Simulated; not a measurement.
# Collinear magnetic orders of CoCu2SnSe4, part 2 of 3

Wanted: the moments of CoCu2SnSe4 and the energy of each order that was tried.

Plane-wave spin-polarised DFT; first run at PBE with U = 2.1 eV on Co d and U = 3.6 eV on Cu d; each input names its own settings.

So far, largest site moment (μB): step 2 (run 1 (ferro +++)) 2.27; step 3 (start 2: ferri +−−) 2.27; step 4 (order 3, typed as antiferro q=(0,0,1/2) +−−++−) 2.25.

## Step 5: Run 4 (antiferro q=(1/2,1/2,1/2) +−+−+−)

Level of this step: PBE with U = 2.1 eV on Co d and U = 3.6 eV on Cu d; plane-wave spin-polarised DFT, collinear, default PAW files, self-consistent single point.

A self-consistent run from these starting moments shows which magnetic state they lead to.

The shells start from the occupation matrices of the lowest run so far, in the hope that the orders share one orbital state.

This order needs a doubled cell of 16 atoms.

This run holds the same structure in another cell (a 6.995 → 13.989 Å, b 6.995 → 11.424 Å, c 13.989 → 5.709 Å, α 131.8 → 90.0°, β 131.8 → 65.9°, γ 70.5 → 35.2°).

File input.yaml:

```yaml
crystal:
  lattice:
    - [-5.709062, 5.709062, 11.424314]
    - [0.0, 0.0, 11.424314]
    - [0.0, 5.709062, 0.0]
  atoms:
    - { symbol: Co, position: [0.0, 0.5, 0.0], spin: 3.0 }
    - { symbol: Co, position: [0.5, 0.5, 0.0], spin: -3.0 }
    - { symbol: Cu, position: [0.0, 0.0, 0.0], spin: 1.0 }
    - { symbol: Cu, position: [0.5, 0.0, 0.0], spin: -1.0 }
    - { symbol: Cu, position: [0.0, 0.25, 0.5], spin: 1.0 }
    - { symbol: Cu, position: [0.5, 0.25, 0.5], spin: -1.0 }
    - { symbol: Sn, position: [0.5, 0.75, 0.5] }
    - { symbol: Sn, position: [0.0, 0.75, 0.5] }
    - { symbol: Se, position: [0.7297425, 0.154417, 0.505264] }
    - { symbol: Se, position: [0.2297425, 0.154417, 0.505264] }
    - { symbol: Se, position: [0.7649935, 0.350847, 0.964749] }
    - { symbol: Se, position: [0.2649935, 0.350847, 0.964749] }
    - { symbol: Se, position: [0.7702575, 0.613902, 0.494736] }
    - { symbol: Se, position: [0.2702575, 0.613902, 0.494736] }
    - { symbol: Se, position: [0.7350065, 0.880834, 0.035251] }
    - { symbol: Se, position: [0.2350065, 0.880834, 0.035251] }
magnetization:
  spin_polarized: true
kpoints:
  mp_grid: { grid: [3, 6, 6] }
hamiltonian:
  xc: pbe
  hubbard:
    occupation_matrices:
      a0_more:
        matrix:
          - [0.9893, 0.0, 0.0, 0.0, -0.0002]
          - [0.0, 0.9885, -0.0001, 0.0, 0.0]
          - [0.0, -0.0001, 0.9884, 0.0, 0.0]
          - [0.0, 0.0, 0.0, 0.9821, 0.006]
          - [-0.0002, 0.0, 0.0, 0.006, 0.9861]
      a0_less:
        matrix:
          - [0.9772, 0.0001, 0.0, -0.0004, -0.0018]
          - [0.0001, 0.2284, 0.0036, 0.0, 0.0]
          - [0.0, 0.0036, 0.2292, 0.0, 0.0]
          - [-0.0004, 0.0, 0.0, 0.9551, -0.0507]
          - [-0.0018, 0.0, 0.0, -0.0507, 0.2608]
      a1_more:
        matrix:
          - [0.9918, 0.0, 0.0, 0.0, -0.0011]
          - [0.0, 0.9842, 0.0039, 0.0, 0.0]
          - [0.0, 0.0039, 0.9839, 0.0, 0.0]
          - [0.0, 0.0, 0.0, 0.9871, -0.0049]
          - [-0.0011, 0.0, 0.0, -0.0049, 0.9849]
      a1_less:
        matrix:
          - [0.9914, 0.0, 0.0, -0.0001, 0.0008]
          - [0.0, 0.9832, -0.0039, 0.0, 0.0]
          - [0.0, -0.0039, 0.9832, 0.0, 0.0]
          - [-0.0001, 0.0, 0.0, 0.9868, -0.0055]
          - [0.0008, 0.0, 0.0, -0.0055, 0.9825]
      a2_more:
        matrix:
          - [0.9848, -0.0002, -0.0001, 0.0, -0.0001]
          - [-0.0002, 0.9819, -0.0003, -0.0013, 0.0021]
          - [-0.0001, -0.0003, 0.9816, 0.0004, -0.002]
          - [0.0, -0.0013, 0.0004, 0.994, 0.0009]
          - [-0.0001, 0.0021, -0.002, 0.0009, 0.9844]
      a2_less:
        matrix:
          - [0.9848, 0.0002, 0.0001, 0.0, -0.0001]
          - [0.0002, 0.9819, -0.0003, 0.0013, -0.0021]
          - [0.0001, -0.0003, 0.9816, -0.0004, 0.002]
          - [0.0, 0.0013, -0.0004, 0.994, 0.0009]
          - [-0.0001, -0.0021, 0.002, 0.0009, 0.9844]
    sites:
      - { site: 0, l: d, u_eff: 2.1, starting_ns: [{ spin: up, occupation_matrix: a0_more }, { spin: down, occupation_matrix: a0_less }] }
      - { site: 1, l: d, u_eff: 2.1, starting_ns: [{ spin: up, occupation_matrix: a0_less }, { spin: down, occupation_matrix: a0_more }] }
      - { site: 2, l: d, u_eff: 3.6, starting_ns: [{ spin: up, occupation_matrix: a1_more }, { spin: down, occupation_matrix: a1_less }] }
      - { site: 3, l: d, u_eff: 3.6, starting_ns: [{ spin: up, occupation_matrix: a1_less }, { spin: down, occupation_matrix: a1_more }] }
      - { site: 4, l: d, u_eff: 3.6, starting_ns: [{ spin: up, occupation_matrix: a2_more }, { spin: down, occupation_matrix: a2_less }] }
      - { site: 5, l: d, u_eff: 3.6, starting_ns: [{ spin: up, occupation_matrix: a2_less }, { spin: down, occupation_matrix: a2_more }] }
    projectors: ortho-atomic
scf:
  occupations: { method: fermi_dirac, width: 0.02 }
  lower_state_search: "off"
checkpoint:
  write: ground.run
  compress: false
  write_wavefunctions: false
  write_every: 100000
```

The run is started by

```bash
> dft run input.yaml --threads 4 --pin off --max-ram 8192MiB --backend cpu --events-out ev --progress --plain --runs-dir out
```

Numbers of over 12 decimals in the logs are rounded to 6 here.

Log:

```text
[...]
Free energy (F): -92554.952755 eV
[...]
Internal energy: -92554.952748 eV  (E = F + TS)
E sigma→0 (E₀):  -92554.952751 eV
Entropy (-TS):   -0.000006 eV (-0.000 meV/atom)
Fermi energy:    8.391990 eV
[...]
--- Specified on-site occupations, and those of the state reported ---
  electrons in the specified blocks: 54.5950 specified, 54.6065 found
[...]
and 4 further, of a largest change up to 0.0042
Occupation matrices written to <dir>
[key lines of the parts left out:]
SCF converged after 21 iterations
Magnetization: 0.0000 μB (133.0000 up, 133.0000 down)
```

Elapsed: 4.1 min, on 4 threads of Arm Neoverse V2, shared host; peak memory 4.9 GiB.

The run ends antiferromagnetic, with moments up to 2.24 μB; some typed moments fell under 0.15 μB, 3.81 meV an atom below the first run in free energy.

## Step 6: Start 5: antiferro q=(0,1/2,0) +−+−−+

The density is converged from the given moments; the state reached depends on that start.

The shells start from the occupation matrices of the lowest run so far, in the hope that the orders share one orbital state.

The cell is doubled to 16 atoms to hold this order.

This run holds the same structure in another cell (a 13.989 → 6.995 Å, b 11.424 → 13.989 Å, c 5.709 → 6.995 Å, α 90.0 → 131.8°, β 65.9 → 131.8°, γ 35.2 → 70.5°).

File input.yaml:

```yaml
crystal:
  lattice:
    - [-2.854531, 2.854531, 5.712157]
    - [5.709062, -5.709062, 11.424314]
    - [2.854531, 2.854531, -5.712157]
  atoms:
    - { symbol: Co, position: [0.5, 0.25, 0.0], spin: 3.0 }
    - { symbol: Co, position: [0.5, 0.75, 0.0], spin: -3.0 }
    - { symbol: Cu, position: [0.0, 0.0, 0.0], spin: 1.0 }
    - { symbol: Cu, position: [0.0, 0.5, 0.0], spin: -1.0 }
    - { symbol: Cu, position: [0.75, 0.125, 0.5], spin: -1.0 }
    - { symbol: Cu, position: [0.75, 0.625, 0.5], spin: 1.0 }
    - { symbol: Sn, position: [0.25, 0.375, 0.5] }
    - { symbol: Sn, position: [0.25, 0.875, 0.5] }
    - { symbol: Se, position: [0.119166, 0.0772085, 0.505264] }
    - { symbol: Se, position: [0.119166, 0.5772085, 0.505264] }
    - { symbol: Se, position: [0.845583, 0.1754235, 0.964749] }
    - { symbol: Se, position: [0.845583, 0.6754235, 0.964749] }
    - { symbol: Se, position: [0.649153, 0.306951, 0.494736] }
    - { symbol: Se, position: [0.649153, 0.806951, 0.494736] }
    - { symbol: Se, position: [0.386098, 0.440417, 0.035251] }
    - { symbol: Se, position: [0.386098, 0.940417, 0.035251] }
magnetization:
  spin_polarized: true
kpoints:
  mp_grid: { grid: [6, 3, 6] }
hamiltonian:
  xc: pbe
  hubbard:
    occupation_matrices:
      a0_more:
        matrix:
          - [0.9886, 0.0, 0.0, 0.0, 0.0]
          - [0.0, 0.9881, 0.0, 0.0, 0.0]
          - [0.0, 0.0, 0.9881, 0.0, 0.0]
          - [0.0, 0.0, 0.0, 0.9816, 0.0064]
          - [0.0, 0.0, 0.0, 0.0064, 0.9853]
      a0_less:
        matrix:
          - [0.978, 0.0, 0.0, 0.0, 0.0]
          - [0.0, 0.2301, 0.0, 0.0, 0.0]
          - [0.0, 0.0, 0.2301, 0.0, 0.0]
          - [0.0, 0.0, 0.0, 0.9569, -0.041]
          - [0.0, 0.0, 0.0, -0.041, 0.2652]
      a1_more:
        matrix:
          - [0.9928, 0.0, 0.0, 0.0, 0.0]
          - [0.0, 0.9871, 0.0, 0.0, 0.0]
          - [0.0, 0.0, 0.9871, 0.0, 0.0]
          - [0.0, 0.0, 0.0, 0.9869, -0.0059]
          - [0.0, 0.0, 0.0, -0.0059, 0.9825]
      a1_less:
        matrix:
          - [0.9907, 0.0, 0.0, 0.0, 0.0]
          - [0.0, 0.98, 0.0, 0.0, 0.0]
          - [0.0, 0.0, 0.98, 0.0, 0.0]
          - [0.0, 0.0, 0.0, 0.9872, -0.0044]
          - [0.0, 0.0, 0.0, -0.0044, 0.9844]
      a2_more:
        matrix:
          - [0.9849, 0.0, 0.0, 0.0003, 0.0006]
          - [0.0, 0.9794, -0.001, 0.0, 0.0]
          - [0.0, -0.001, 0.9841, 0.0, 0.0]
          - [0.0003, 0.0, 0.0, 0.994, 0.0009]
          - [0.0006, 0.0, 0.0, 0.0009, 0.9841]
      a2_less:
        matrix:
          - [0.9849, 0.0, 0.0, -0.0003, -0.0006]
          - [0.0, 0.9841, 0.001, 0.0, 0.0]
          - [0.0, 0.001, 0.9794, 0.0, 0.0]
          - [-0.0003, 0.0, 0.0, 0.994, 0.0009]
          - [-0.0006, 0.0, 0.0, 0.0009, 0.9841]
    sites:
      - { site: 0, l: d, u_eff: 2.1, starting_ns: [{ spin: up, occupation_matrix: a0_more }, { spin: down, occupation_matrix: a0_less }] }
      - { site: 1, l: d, u_eff: 2.1, starting_ns: [{ spin: up, occupation_matrix: a0_less }, { spin: down, occupation_matrix: a0_more }] }
      - { site: 2, l: d, u_eff: 3.6, starting_ns: [{ spin: up, occupation_matrix: a1_more }, { spin: down, occupation_matrix: a1_less }] }
      - { site: 3, l: d, u_eff: 3.6, starting_ns: [{ spin: up, occupation_matrix: a1_less }, { spin: down, occupation_matrix: a1_more }] }
      - { site: 4, l: d, u_eff: 3.6, starting_ns: [{ spin: up, occupation_matrix: a2_less }, { spin: down, occupation_matrix: a2_more }] }
      - { site: 5, l: d, u_eff: 3.6, starting_ns: [{ spin: up, occupation_matrix: a2_more }, { spin: down, occupation_matrix: a2_less }] }
    projectors: ortho-atomic
scf:
  occupations: { method: fermi_dirac, width: 0.02 }
  lower_state_search: "off"
checkpoint:
  write: ground.run
  compress: false
  write_wavefunctions: false
  write_every: 100000
```

Log:

```text
[...]
Crystal: 16 atoms, lattice volume = 372.357 Å³
Basis set: ecut = 420 eV, 7287 PW (Γ)
Bands: 166, of which v1, the nominal top of the filled ones, is band 133 counted from 1 (132 counted from 0)
Symmetry: 1 space group operations
[...]
k-points: 56 of 108 (time reversal used)
[...]
Starting moments: Σ|m| = 10 μB on 6 of 16 sites
[...]
Free energy (F): -92554.967808 eV
[...]
Internal energy: -92554.967778 eV  (E = F + TS)
E sigma→0 (E₀):  -92554.967793 eV
Entropy (-TS):   -0.000030 eV (-0.002 meV/atom)
Fermi energy:    8.428369 eV
[...]
--- Specified on-site occupations, and those of the state reported ---
  electrons in the specified blocks: 54.6074 specified, 54.6124 found
[...]
and 4 further, of a largest change up to 0.0038
Occupation matrices written to <dir>
[key lines of the parts left out:]
SCF converged after 21 iterations
Magnetization: 0.0000 μB (133.0000 up, 133.0000 down)
```

Elapsed: 4.7 min, on 4 threads; peak memory 4.9 GiB.

The run ends antiferromagnetic, with moments up to 2.24 μB; some typed moments fell under 0.15 μB, 4.75 meV an atom below the first run in free energy.

## Step 7: Start 6: antiferro q=(1/2,1/2,1/2) +−−++−

To compare like with like, the orbital state of the lowest run so far is carried over.

The cell is doubled to 16 atoms to hold this order.

File input.yaml:

```yaml
crystal:
  lattice:
    - [-5.709062, 5.709062, 11.424314]
    - [0.0, 0.0, 11.424314]
    - [0.0, 5.709062, 0.0]
  atoms:
    - { symbol: Co, position: [0.0, 0.5, 0.0], spin: 3.0 }
    - { symbol: Co, position: [0.5, 0.5, 0.0], spin: -3.0 }
    - { symbol: Cu, position: [0.0, 0.0, 0.0], spin: -1.0 }
    - { symbol: Cu, position: [0.5, 0.0, 0.0], spin: 1.0 }
    - { symbol: Cu, position: [0.0, 0.25, 0.5], spin: 1.0 }
    - { symbol: Cu, position: [0.5, 0.25, 0.5], spin: -1.0 }
    - { symbol: Sn, position: [0.5, 0.75, 0.5] }
    - { symbol: Sn, position: [0.0, 0.75, 0.5] }
    - { symbol: Se, position: [0.7297425, 0.154417, 0.505264] }
    - { symbol: Se, position: [0.2297425, 0.154417, 0.505264] }
    - { symbol: Se, position: [0.7649935, 0.350847, 0.964749] }
    - { symbol: Se, position: [0.2649935, 0.350847, 0.964749] }
    - { symbol: Se, position: [0.7702575, 0.613902, 0.494736] }
    - { symbol: Se, position: [0.2702575, 0.613902, 0.494736] }
    - { symbol: Se, position: [0.7350065, 0.880834, 0.035251] }
    - { symbol: Se, position: [0.2350065, 0.880834, 0.035251] }
magnetization:
  spin_polarized: true
kpoints:
  mp_grid: { grid: [3, 6, 6] }
hamiltonian:
  xc: pbe
  hubbard:
    occupation_matrices:
      a0_more:
        matrix:
          - [0.9889, 0.0, 0.0001, 0.0, 0.0]
          - [0.0, 0.9874, 0.0, 0.0, -0.0001]
          - [0.0001, 0.0, 0.9874, -0.0001, 0.0002]
          - [0.0, 0.0, -0.0001, 0.9818, 0.0062]
          - [0.0, -0.0001, 0.0002, 0.0062, 0.9858]
      a0_less:
        matrix:
          - [0.9769, 0.0059, -0.0003, -0.0001, -0.0003]
          - [0.0059, 0.2392, -0.0006, 0.0015, 0.0003]
          - [-0.0003, -0.0006, 0.2378, -0.0028, -0.006]
          - [-0.0001, 0.0015, -0.0028, 0.9552, -0.0487]
          - [-0.0003, 0.0003, -0.006, -0.0487, 0.2545]
      a1_more:
        matrix:
          - [0.9919, -0.0003, -0.0013, 0.0, 0.0]
          - [-0.0003, 0.983, 0.0, 0.0007, 0.0005]
          - [-0.0013, 0.0, 0.9833, 0.0, -0.0003]
          - [0.0, 0.0007, 0.0, 0.9871, -0.0048]
          - [0.0, 0.0005, -0.0003, -0.0048, 0.984]
      a1_less:
        matrix:
          - [0.9919, 0.0002, 0.0013, 0.0, -0.0001]
          - [0.0002, 0.9828, 0.0001, -0.0007, -0.0006]
          - [0.0013, 0.0001, 0.9829, 0.0, 0.0003]
          - [0.0, -0.0007, 0.0, 0.9869, -0.0055]
          - [-0.0001, -0.0006, 0.0003, -0.0055, 0.9839]
      a2_more:
        matrix:
          - [0.9847, 0.0002, 0.0002, 0.0, 0.0001]
          - [0.0002, 0.9841, 0.0005, 0.0004, -0.0001]
          - [0.0002, 0.0005, 0.9815, -0.0009, 0.0022]
          - [0.0, 0.0004, -0.0009, 0.9944, 0.0003]
          - [0.0001, -0.0001, 0.0022, 0.0003, 0.9863]
      a2_less:
        matrix:
          - [0.9851, -0.0001, -0.0001, 0.0, 0.0]
          - [-0.0001, 0.9791, -0.0004, -0.0003, 0.0]
          - [-0.0001, -0.0004, 0.982, 0.0007, -0.0017]
          - [0.0, -0.0003, 0.0007, 0.9934, 0.0013]
          - [0.0, 0.0, -0.0017, 0.0013, 0.9829]
    sites:
      - { site: 0, l: d, u_eff: 2.1, starting_ns: [{ spin: up, occupation_matrix: a0_more }, { spin: down, occupation_matrix: a0_less }] }
      - { site: 1, l: d, u_eff: 2.1, starting_ns: [{ spin: up, occupation_matrix: a0_less }, { spin: down, occupation_matrix: a0_more }] }
      - { site: 2, l: d, u_eff: 3.6, starting_ns: [{ spin: up, occupation_matrix: a1_less }, { spin: down, occupation_matrix: a1_more }] }
      - { site: 3, l: d, u_eff: 3.6, starting_ns: [{ spin: up, occupation_matrix: a1_more }, { spin: down, occupation_matrix: a1_less }] }
      - { site: 4, l: d, u_eff: 3.6, starting_ns: [{ spin: up, occupation_matrix: a2_more }, { spin: down, occupation_matrix: a2_less }] }
      - { site: 5, l: d, u_eff: 3.6, starting_ns: [{ spin: up, occupation_matrix: a2_less }, { spin: down, occupation_matrix: a2_more }] }
    projectors: ortho-atomic
scf:
  occupations: { method: fermi_dirac, width: 0.02 }
  lower_state_search: "off"
checkpoint:
  write: ground.run
  compress: false
  write_wavefunctions: false
  write_every: 100000
```

Log:

```text
[...]
Crystal: 16 atoms, lattice volume = 372.357 Å³
Basis set: ecut = 420 eV, 7331 PW (Γ), FFT grids on a1−a2−a3, a2, a3
Bands: 166, of which v1, the nominal top of the filled ones, is band 133 counted from 1 (132 counted from 0)
Symmetry: 1 space group operations
k-points: 56 of 108 (time reversal used)
[...]
Free energy (F): -92554.952755 eV
[...]
Internal energy: -92554.952748 eV  (E = F + TS)
E sigma→0 (E₀):  -92554.952751 eV
Entropy (-TS):   -0.000006 eV (-0.000 meV/atom)
Fermi energy:    8.391977 eV
[...]
--- Specified on-site occupations, and those of the state reported ---
  electrons in the specified blocks: 54.6122 specified, 54.6066 found
[...]
and 4 further, of a largest change up to 0.0037
Occupation matrices written to <dir>
[key lines of the parts left out:]
SCF converged after 22 iterations
Magnetization: 0.0000 μB (133.0000 up, 133.0000 down)
```

Wall time 4 min (4 threads); peak memory 4.9 GiB.

The run ends antiferromagnetic, with moments up to 2.24 μB; some typed moments fell under 0.15 μB, 3.81 meV an atom below the first run in free energy.

## Step 8: Start 7: antiferro q=(1/2,1/2,1/2) +−+−+−

The same order again, its shells started from the orbital state of the lowest run.

Changes to input.yaml since step 7:

```diff
@@ -8,4 +8,4 @@
     - { symbol: Co, position: [0.5, 0.5, 0.0], spin: -3.0 }
-    - { symbol: Cu, position: [0.0, 0.0, 0.0], spin: -1.0 }
-    - { symbol: Cu, position: [0.5, 0.0, 0.0], spin: 1.0 }
+    - { symbol: Cu, position: [0.0, 0.0, 0.0], spin: 1.0 }
+    - { symbol: Cu, position: [0.5, 0.0, 0.0], spin: -1.0 }
     - { symbol: Cu, position: [0.0, 0.25, 0.5], spin: 1.0 }
@@ -75,4 +75,4 @@
       - { site: 1, l: d, u_eff: 2.1, starting_ns: [{ spin: up, occupation_matrix: a0_less }, { spin: down, occupation_matrix: a0_more }] }
-      - { site: 2, l: d, u_eff: 3.6, starting_ns: [{ spin: up, occupation_matrix: a1_less }, { spin: down, occupation_matrix: a1_more }] }
-      - { site: 3, l: d, u_eff: 3.6, starting_ns: [{ spin: up, occupation_matrix: a1_more }, { spin: down, occupation_matrix: a1_less }] }
+      - { site: 2, l: d, u_eff: 3.6, starting_ns: [{ spin: up, occupation_matrix: a1_more }, { spin: down, occupation_matrix: a1_less }] }
+      - { site: 3, l: d, u_eff: 3.6, starting_ns: [{ spin: up, occupation_matrix: a1_less }, { spin: down, occupation_matrix: a1_more }] }
       - { site: 4, l: d, u_eff: 3.6, starting_ns: [{ spin: up, occupation_matrix: a2_more }, { spin: down, occupation_matrix: a2_less }] }
```

Log:

```text
[...]
Crystal: 16 atoms, lattice volume = 372.357 Å³
Basis set: ecut = 420 eV, 7331 PW (Γ), FFT grids on a1−a2−a3, a2, a3
Bands: 166, of which v1, the nominal top of the filled ones, is band 133 counted from 1 (132 counted from 0)
Symmetry: 1 space group operations
k-points: 56 of 108 (time reversal used)
[...]
Free energy (F): -92554.952754 eV
[...]
Internal energy: -92554.952748 eV  (E = F + TS)
E sigma→0 (E₀):  -92554.952751 eV
Entropy (-TS):   -0.000006 eV (-0.000 meV/atom)
Fermi energy:    8.391994 eV
[...]
--- Specified on-site occupations, and those of the state reported ---
  electrons in the specified blocks: 54.6122 specified, 54.6065 found
[...]
and 4 further, of a largest change up to 0.0037
Occupation matrices written to <dir>
[key lines of the parts left out:]
SCF converged after 21 iterations
Magnetization: 0.0000 μB (133.0000 up, 133.0000 down)
```

It took 4 min on 4 threads; peak memory 4.9 GiB; 16 min of CPU time.

The run ends antiferromagnetic, with moments up to 2.24 μB; some typed moments fell under 0.15 μB, 3.81 meV an atom below the first run in free energy.

It ends on the same state as the earlier run of this order.

(Part 2 of 3 ends here.)

[Logs and program files are shortened in this print: banners, set-up blocks, solver, clock and traceback lines can be left out without a mark of their own.]

[Logs are printed without paths, hosts, clocks, repeated set-up lines and the standing remarks that a program may print on its own settings, such as how far it seeks lower states.]

[Hosts, paths, dates, database ids (printed as entryN), source tags and the programs' standing remarks are cut or masked in the printed files.]

[Where a cell is said to come from a database of computed structures, the database is the Materials Project.]
